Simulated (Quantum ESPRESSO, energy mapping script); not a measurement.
# CrB2: exchange couplings from total energies

How strongly do the moments of CrB2 couple under PBE, QE, GBRV? The plan is to run several orders and fit a Heisenberg model.

Calculated with Quantum ESPRESSO 7.5; PBE; plane waves, collinear spin, no spin–orbit coupling.

This is a report of a sequence of runs, with most program output left out.

### Step 1. Set-up

Symmetry: P6/mmm, No. 191, hexagonal system. Conventional cell: a = 2.970 Å, b = 2.970 Å, c = 3.070 Å, α = 90.00°, β = 90.00°, γ = 120.00°. Cr has 12 B at 2.30 Å nearest. Nearest to B lie 3 B at 1.71 Å and 6 Cr at 2.30 Å. Farther neighbours are not listed.

Structure file:

```cif
data_structure
_symmetry_space_group_name_H-M 'P 1'
_symmetry_Int_Tables_number 1
_cell_length_a 2.9700
_cell_length_b 2.9700
_cell_length_c 3.0700
_cell_angle_alpha 90.000
_cell_angle_beta 90.000
_cell_angle_gamma 120.000
_cell_volume 23.45
loop_
_atom_site_label
_atom_site_type_symbol
_atom_site_fract_x
_atom_site_fract_y
_atom_site_fract_z
_atom_site_occupancy
Cr1 Cr 0.00000 0.00000 0.00000 1
B2 B 0.33333 0.66667 0.50000 1
B3 B 0.66667 0.33333 0.50000 1
```

A plain semilocal functional is the cheapest rung. It tends to spread open shells too far. These runs use Quantum ESPRESSO.

### Step 2. Order 1: parallel, cell A of 6 atoms

The parallel order is the zero of energy for this cell and mesh.

The potential files are GBRV's for PBE; pw.x takes the functional from them.

pw.in reads:

```
&control
  calculation = 'scf'
  prefix = 'pw'
  outdir = './tmp/'
  pseudo_dir = './pseudo/'
  verbosity = 'low'
/
&system
  ibrav = 0
  nat = 6
  ntyp = 2
  ecutwfc = 45
  ecutrho = 360
  nbnd = 34
  occupations = 'smearing'
  smearing = 'fd'
  degauss = 0.00734986
  nspin = 2
  starting_magnetization(1) = 0.1786
/
&electrons
  conv_thr = 1.5e-08
  electron_maxstep = 120
  mixing_beta = 0.3
  mixing_mode = 'plain'
/
ATOMIC_SPECIES
  Cr 51.9961 Cr.upf
  B 10.8100 B.upf
CELL_PARAMETERS angstrom
  2.97000000 0.00000000 0.00000000
  1.48500000 -2.57209545 -3.07000000
  1.48500000 2.57209545 -3.07000000
ATOMIC_POSITIONS crystal
  Cr 0.00000000 0.00000000 0.00000000
  Cr 0.50000000 0.50000000 0.50000000
  B 0.25000000 0.41666667 0.08333333
  B 0.75000000 0.91666667 0.58333333
  B 0.75000000 0.58333333 0.91666667
  B 0.25000000 0.08333333 0.41666667
K_POINTS automatic
  12 12 12 0 0 0
```

On the command line:

```console
$ OMP_NUM_THREADS=1 mpirun -n 8 pw.x -nk 8 -in pw.in > pw.out
```

It took 2.8 min on 8 MPI ranks of Arm Neoverse N1, shared host; peak memory 1.1 GiB.

Spin moment in the sphere by atom:

```tsv
atom	spin moment in the sphere (μB)
Cr1	1.23
Cr2	1.23
B3	-0.01
B4	-0.01
B5	-0.01
B6	-0.01
```

The run ends ferromagnetic.

### Step 3. Order 2: compensated +−, cell A of 6 atoms

This order reverses 4 of the 6 neighbours at 2.97 Å, 2 of the 2 neighbours at 3.07 Å and 4 of the 12 neighbours at 4.27 Å, counted for an average magnetic atom.

pw.in, as its differences from that of step 2:

```diff
@@ -10,6 +10,6 @@
   nat = 6
-  ntyp = 2
+  ntyp = 3
   ecutwfc = 45
   ecutrho = 360
-  nbnd = 34
+  nbnd = 31
   occupations = 'smearing'
@@ -19,2 +19,3 @@
   starting_magnetization(1) = 0.1786
+  starting_magnetization(2) = -0.1786
 /
@@ -27,3 +28,4 @@
 ATOMIC_SPECIES
-  Cr 51.9961 Cr.upf
+  Cr1 51.9961 Cr.upf
+  Cr2 51.9961 Cr.upf
   B 10.8100 B.upf
@@ -34,4 +36,4 @@
 ATOMIC_POSITIONS crystal
-  Cr 0.00000000 0.00000000 0.00000000
-  Cr 0.50000000 0.50000000 0.50000000
+  Cr1 0.00000000 0.00000000 0.00000000
+  Cr2 0.50000000 0.50000000 0.50000000
   B 0.25000000 0.41666667 0.08333333
```

Wall time 2.8 min (8 MPI ranks); peak memory 1.1 GiB.

Spin moment in the sphere by atom:

```tsv
atom	spin moment in the sphere (μB)
Cr1	1.33
Cr2	-1.33
B3	0.00
B4	0.00
B5	0.00
B6	0.00
```

The run ends antiferromagnetic, 3.06 meV a magnetic atom above the parallel order of its cell (energies taken at zero occupation width, not the printed F).

### Step 4. Run 3 (parallel; cell B, 6 atoms)

A new cell needs its own zero of energy.

This run holds the same structure in another cell (b 4.272 → 2.970 Å, c 4.272 → 6.140 Å, α 74.0 → 90.0°, β 69.7 → 90.0°, γ 69.7 → 120.0°).

pw.in reads:

```
&control
  calculation = 'scf'
  prefix = 'pw'
  outdir = './tmp/'
  pseudo_dir = './pseudo/'
  verbosity = 'low'
/
&system
  ibrav = 0
  nat = 6
  ntyp = 2
  ecutwfc = 45
  ecutrho = 360
  nbnd = 34
  occupations = 'smearing'
  smearing = 'fd'
  degauss = 0.00734986
  nspin = 2
  starting_magnetization(1) = 0.1786
/
&electrons
  conv_thr = 1.5e-08
  electron_maxstep = 120
  mixing_beta = 0.3
  mixing_mode = 'plain'
/
ATOMIC_SPECIES
  Cr 51.9961 Cr.upf
  B 10.8100 B.upf
CELL_PARAMETERS angstrom
  2.97000000 0.00000000 0.00000000
  -1.48500000 2.57209545 0.00000000
  0.00000000 0.00000000 6.14000000
ATOMIC_POSITIONS crystal
  Cr 0.00000000 0.00000000 0.00000000
  Cr 0.00000000 0.00000000 0.50000000
  B 0.33333333 0.66666667 0.25000000
  B 0.33333333 0.66666667 0.75000000
  B 0.66666667 0.33333333 0.25000000
  B 0.66666667 0.33333333 0.75000000
K_POINTS automatic
  13 13 6 0 0 0
```

It took 57 s on 8 MPI ranks; peak memory 0.82 GiB.

The run ends ferromagnetic. For each magnetic atom its energy differs from the parallel run of the first cell by 0.18 meV, an error that one common reference would have brought in.

### Step 5. Run 4 (compensated +−; cell B, 6 atoms)

This order reverses 0 of the 6 neighbours at 2.97 Å, 2 of the 2 neighbours at 3.07 Å and 12 of the 12 neighbours at 4.27 Å, counted for an average magnetic atom.

pw.in, as its differences from that of step 4:

```diff
@@ -10,6 +10,6 @@
   nat = 6
-  ntyp = 2
+  ntyp = 3
   ecutwfc = 45
   ecutrho = 360
-  nbnd = 34
+  nbnd = 31
   occupations = 'smearing'
@@ -19,2 +19,3 @@
   starting_magnetization(1) = 0.1786
+  starting_magnetization(2) = -0.1786
 /
@@ -27,3 +28,4 @@
 ATOMIC_SPECIES
-  Cr 51.9961 Cr.upf
+  Cr1 51.9961 Cr.upf
+  Cr2 51.9961 Cr.upf
   B 10.8100 B.upf
@@ -34,4 +36,4 @@
 ATOMIC_POSITIONS crystal
-  Cr 0.00000000 0.00000000 0.00000000
-  Cr 0.00000000 0.00000000 0.50000000
+  Cr1 0.00000000 0.00000000 0.00000000
+  Cr2 0.00000000 0.00000000 0.50000000
   B 0.33333333 0.66666667 0.25000000
```

It took 54 s on 8 MPI ranks; peak memory 0.82 GiB.

The run ends antiferromagnetic, 19.91 meV a magnetic atom above the parallel order of its cell (energies taken at zero occupation width, not the printed F).

### Step 6. Order 5: parallel, cell C of 6 atoms

This run holds the same structure in another cell (b 2.970 → 3.070 Å, c 6.140 → 5.144 Å, γ 120.0 → 90.0°).

pw.in reads:

```
&control
  calculation = 'scf'
  prefix = 'pw'
  outdir = './tmp/'
  pseudo_dir = './pseudo/'
  verbosity = 'low'
/
&system
  ibrav = 0
  nat = 6
  ntyp = 2
  ecutwfc = 45
  ecutrho = 360
  nbnd = 34
  occupations = 'smearing'
  smearing = 'fd'
  degauss = 0.00734986
  nspin = 2
  starting_magnetization(1) = 0.1786
/
&electrons
  conv_thr = 1.5e-08
  electron_maxstep = 120
  mixing_beta = 0.3
  mixing_mode = 'plain'
/
ATOMIC_SPECIES
  Cr 51.9961 Cr.upf
  B 10.8100 B.upf
CELL_PARAMETERS angstrom
  -2.97000000 0.00000000 0.00000000
  0.00000000 0.00000000 -3.07000000
  0.00000000 -5.14419090 0.00000000
ATOMIC_POSITIONS crystal
  Cr 0.50000000 0.00000000 0.50000000
  Cr 0.00000000 0.00000000 0.00000000
  B 0.50000000 0.50000000 0.16666667
  B 0.00000000 0.50000000 0.66666667
  B 0.00000000 0.50000000 0.33333333
  B 0.50000000 0.50000000 0.83333333
K_POINTS automatic
  11 11 7 0 0 0
```

Elapsed: 86 s, on 8 MPI ranks; peak memory 0.88 GiB.

The run ends ferromagnetic. For each magnetic atom its energy differs from the parallel run of the first cell by 0.27 meV, an error that one common reference would have brought in.

### Step 7. Compensated +− start in cell C (6 atoms)

This order reverses 4 of the 6 neighbours at 2.97 Å, 0 of the 2 neighbours at 3.07 Å and 8 of the 12 neighbours at 4.27 Å, counted for an average magnetic atom.

pw.in, as its differences from that of step 6:

```diff
@@ -10,6 +10,6 @@
   nat = 6
-  ntyp = 2
+  ntyp = 3
   ecutwfc = 45
   ecutrho = 360
-  nbnd = 34
+  nbnd = 31
   occupations = 'smearing'
@@ -19,2 +19,3 @@
   starting_magnetization(1) = 0.1786
+  starting_magnetization(2) = -0.1786
 /
@@ -27,3 +28,4 @@
 ATOMIC_SPECIES
-  Cr 51.9961 Cr.upf
+  Cr1 51.9961 Cr.upf
+  Cr2 51.9961 Cr.upf
   B 10.8100 B.upf
@@ -34,4 +36,4 @@
 ATOMIC_POSITIONS crystal
-  Cr 0.50000000 0.00000000 0.50000000
-  Cr 0.00000000 0.00000000 0.00000000
+  Cr1 0.50000000 0.00000000 0.50000000
+  Cr2 0.00000000 0.00000000 0.00000000
   B 0.50000000 0.50000000 0.16666667
```

The job ended after 76 s (8 MPI ranks; peak memory 0.88 GiB).

The run ends antiferromagnetic, 45.83 meV a magnetic atom below the parallel order of its cell (energies taken at zero occupation width, not the printed F).

### Step 8. Order 7: parallel, cell D of 9 atoms

The parallel order again, as the reference for this cell.

pw.in reads:

```
&control
  calculation = 'scf'
  prefix = 'pw'
  outdir = './tmp/'
  pseudo_dir = './pseudo/'
  verbosity = 'low'
/
&system
  ibrav = 0
  nat = 9
  ntyp = 2
  ecutwfc = 45
  ecutrho = 360
  nbnd = 49
  occupations = 'smearing'
  smearing = 'fd'
  degauss = 0.00734986
  nspin = 2
  starting_magnetization(1) = 0.1786
/
&electrons
  conv_thr = 2.2e-08
  electron_maxstep = 120
  mixing_beta = 0.3
  mixing_mode = 'plain'
/
ATOMIC_SPECIES
  Cr 51.9961 Cr.upf
  B 10.8100 B.upf
CELL_PARAMETERS angstrom
  1.48500000 -2.57209545 -3.07000000
  -2.97000000 0.00000000 -3.07000000
  1.48500000 2.57209545 -3.07000000
ATOMIC_POSITIONS crystal
  Cr 0.66666667 0.66666667 0.66666667
  Cr 0.33333333 0.33333333 0.33333333
  Cr 0.00000000 0.00000000 0.00000000
  B 0.16666667 0.50000000 0.83333333
  B 0.83333333 0.16666667 0.50000000
  B 0.50000000 0.83333333 0.16666667
  B 0.50000000 0.16666667 0.83333333
  B 0.16666667 0.83333333 0.50000000
  B 0.83333333 0.50000000 0.16666667
K_POINTS automatic
  8 8 8 0 0 0
```

It took 1.8 min on 8 MPI ranks; peak memory 1.1 GiB; 14 min of CPU time.

The run ends ferromagnetic. For each magnetic atom its energy differs from the parallel run of the first cell by -0.29 meV, an error that one common reference would have brought in.

### Step 9. Uncompensated ++− start in cell D (9 atoms)

This order reverses 4 of the 6 neighbours at 2.97 Å, 1.33 of the 2 neighbours at 3.07 Å and 4 of the 12 neighbours at 4.27 Å, counted for an average magnetic atom.

pw.in, as its differences from that of step 8:

```diff
@@ -10,6 +10,6 @@
   nat = 9
-  ntyp = 2
+  ntyp = 3
   ecutwfc = 45
   ecutrho = 360
-  nbnd = 49
+  nbnd = 46
   occupations = 'smearing'
@@ -19,2 +19,3 @@
   starting_magnetization(1) = 0.1786
+  starting_magnetization(2) = -0.1786
 /
@@ -27,3 +28,4 @@
 ATOMIC_SPECIES
-  Cr 51.9961 Cr.upf
+  Cr1 51.9961 Cr.upf
+  Cr2 51.9961 Cr.upf
   B 10.8100 B.upf
@@ -34,5 +36,5 @@
 ATOMIC_POSITIONS crystal
-  Cr 0.66666667 0.66666667 0.66666667
-  Cr 0.33333333 0.33333333 0.33333333
-  Cr 0.00000000 0.00000000 0.00000000
+  Cr1 0.66666667 0.66666667 0.66666667
+  Cr1 0.33333333 0.33333333 0.33333333
+  Cr2 0.00000000 0.00000000 0.00000000
   B 0.16666667 0.50000000 0.83333333
```

Elapsed: 2.1 min, on 8 MPI ranks; peak memory 1.1 GiB; 17 min of CPU time.

The run ends ferrimagnetic, 17.76 meV a magnetic atom above the parallel order of its cell (energies taken at zero occupation width, not the printed F).

### Step 10. Order 9: parallel, cell E of 9 atoms

This run holds the same structure in another cell (a 4.272 → 2.970 Å, b 4.272 → 2.970 Å, c 4.272 → 9.210 Å, α 74.0 → 90.0°, β 74.0 → 90.0°, γ 74.0 → 120.0°).

pw.in reads:

```
&control
  calculation = 'scf'
  prefix = 'pw'
  outdir = './tmp/'
  pseudo_dir = './pseudo/'
  verbosity = 'low'
/
&system
  ibrav = 0
  nat = 9
  ntyp = 2
  ecutwfc = 45
  ecutrho = 360
  nbnd = 49
  occupations = 'smearing'
  smearing = 'fd'
  degauss = 0.00734986
  nspin = 2
  starting_magnetization(1) = 0.1786
/
&electrons
  conv_thr = 2.2e-08
  electron_maxstep = 120
  mixing_beta = 0.3
  mixing_mode = 'plain'
/
ATOMIC_SPECIES
  Cr 51.9961 Cr.upf
  B 10.8100 B.upf
CELL_PARAMETERS angstrom
  2.97000000 0.00000000 0.00000000
  -1.48500000 2.57209545 0.00000000
  0.00000000 0.00000000 9.21000000
ATOMIC_POSITIONS crystal
  Cr 0.00000000 0.00000000 0.00000000
  Cr 0.00000000 0.00000000 0.33333333
  Cr 0.00000000 0.00000000 0.66666667
  B 0.33333333 0.66666667 0.16666667
  B 0.33333333 0.66666667 0.50000000
  B 0.33333333 0.66666667 0.83333333
  B 0.66666667 0.33333333 0.16666667
  B 0.66666667 0.33333333 0.50000000
  B 0.66666667 0.33333333 0.83333333
K_POINTS automatic
  13 13 4 0 0 0
```

Wall time 97 s (8 MPI ranks); peak memory 1.1 GiB.

The run ends ferromagnetic. For each magnetic atom its energy differs from the parallel run of the first cell by 0.18 meV, an error that one common reference would have brought in.

### Step 11. Run 10 (uncompensated ++−; cell E, 9 atoms)

This order reverses 0 of the 6 neighbours at 2.97 Å, 1.33 of the 2 neighbours at 3.07 Å and 8 of the 12 neighbours at 4.27 Å, counted for an average magnetic atom.

pw.in, as its differences from that of step 10:

```diff
@@ -10,6 +10,6 @@
   nat = 9
-  ntyp = 2
+  ntyp = 3
   ecutwfc = 45
   ecutrho = 360
-  nbnd = 49
+  nbnd = 46
   occupations = 'smearing'
@@ -19,2 +19,3 @@
   starting_magnetization(1) = 0.1786
+  starting_magnetization(2) = -0.1786
 /
@@ -27,3 +28,4 @@
 ATOMIC_SPECIES
-  Cr 51.9961 Cr.upf
+  Cr1 51.9961 Cr.upf
+  Cr2 51.9961 Cr.upf
   B 10.8100 B.upf
@@ -34,5 +36,5 @@
 ATOMIC_POSITIONS crystal
-  Cr 0.00000000 0.00000000 0.00000000
-  Cr 0.00000000 0.00000000 0.33333333
-  Cr 0.00000000 0.00000000 0.66666667
+  Cr1 0.00000000 0.00000000 0.00000000
+  Cr1 0.00000000 0.00000000 0.33333333
+  Cr2 0.00000000 0.00000000 0.66666667
   B 0.33333333 0.66666667 0.16666667
```

It took 2 min on 8 MPI ranks; peak memory 1.1 GiB; 16 min of CPU time.

The run ends ferrimagnetic, 13.84 meV a magnetic atom above the parallel order of its cell (energies taken at zero occupation width, not the printed F).

### Step 12. The fit

Each energy difference is a sum of couplings weighted by the pairs that the order reverses. A few near shells are fitted to the differences by least squares. Energies are those extrapolated to zero occupation width, not the free energies F.

Energies from the parallel order of the same cell:

```tsv
order	atoms	energy (meV a magnetic atom)	moments (μB)	moments kept as typed	opposed neighbours at 2.97, 3.07, 4.27 Å
parallel in cell A	6	0.00	1.23	yes	0, 0, 0
compensated +− in cell A	6	3.06	1.33	yes	4, 2, 4
parallel in cell B	6	0.00	1.21	yes	0, 0, 0
compensated +− in cell B	6	19.91	1.37	yes	0, 2, 12
parallel in cell C	6	0.00	1.21	yes	0, 0, 0
compensated +− in cell C	6	-45.83	1.28	yes	4, 0, 8
parallel in cell D	9	0.00	1.24	yes	0, 0, 0
uncompensated ++− in cell D	9	17.76	1.00 to 1.12	yes	4, 1.33, 4
parallel in cell E	9	0.00	1.21	yes	0, 0, 0
uncompensated ++− in cell E	9	13.84	1.18 to 1.49	yes	0, 1.33, 8
```

The Heisenberg fit (each pair counts twice, positive J is ferromagnetic):

```tsv
pair	distance (Å)	neighbours	J (meV)
Cr–Cr	2.97	6	-0.358
Cr–Cr	3.07	2	10.4
Cr–Cr	4.27	12	-0.897
Cr–Cr	5.14	6	-3.58
```

Adding the shell at 6.14 Å gives -0.42, 10, -0.91, -3.5 and 0.21 meV, an exact solve that tests nothing.

Limits of this fit: moments change by up to 23 % between orders; near shells that these orders cannot separate enter the values.

### Step 13. Results

| Property | Result |
| --- | --- |
| lowest order tried | compensated +− in cell C |
| largest fitted value (a combination of shells), Cr–Cr at 3.07 Å | 10.4 meV |

Of the orders tried, CrB2 prefers the order “compensated +− in cell C” under PBE, QE, GBRV, with 4 of 6 neighbours at 2.97 Å, 0 of 2 neighbours at 3.07 Å and 8 of 12 neighbours at 4.27 Å opposed. The largest fitted coupling is the Cr–Cr pair at 3.07 Å, ferromagnetic at 10 meV. The orders also reverse pairs at 5.94 Å, which are not fitted, so the fitted values hold their part too. With 5 differences for 4 couplings the fit misses by 0.39 meV at most, a small part of the spread. In the fitted orders moments change by up to 23 % against the parallel run of the same cell, so a model of fixed spins is doubtful here. Every order is gapless on its mesh at this level. In a metal exchange reaches farther, and a short model of fixed moments is less apt. With a near shell that the orders cannot separate, no temperature is given.

[Logs and program files are shortened in this print: banners, set-up blocks, solver, clock and traceback lines can be left out without a mark of their own.]

[Logs are printed without paths, hosts, clocks, repeated set-up lines and the standing remarks that a program may print on its own settings, such as how far it seeks lower states.]

[Hosts, paths, dates, database ids (printed as entryN), source tags and the programs' standing remarks are cut or masked in the printed files.]

[Where a cell is said to come from a database of computed structures, the database is the Materials Project.]
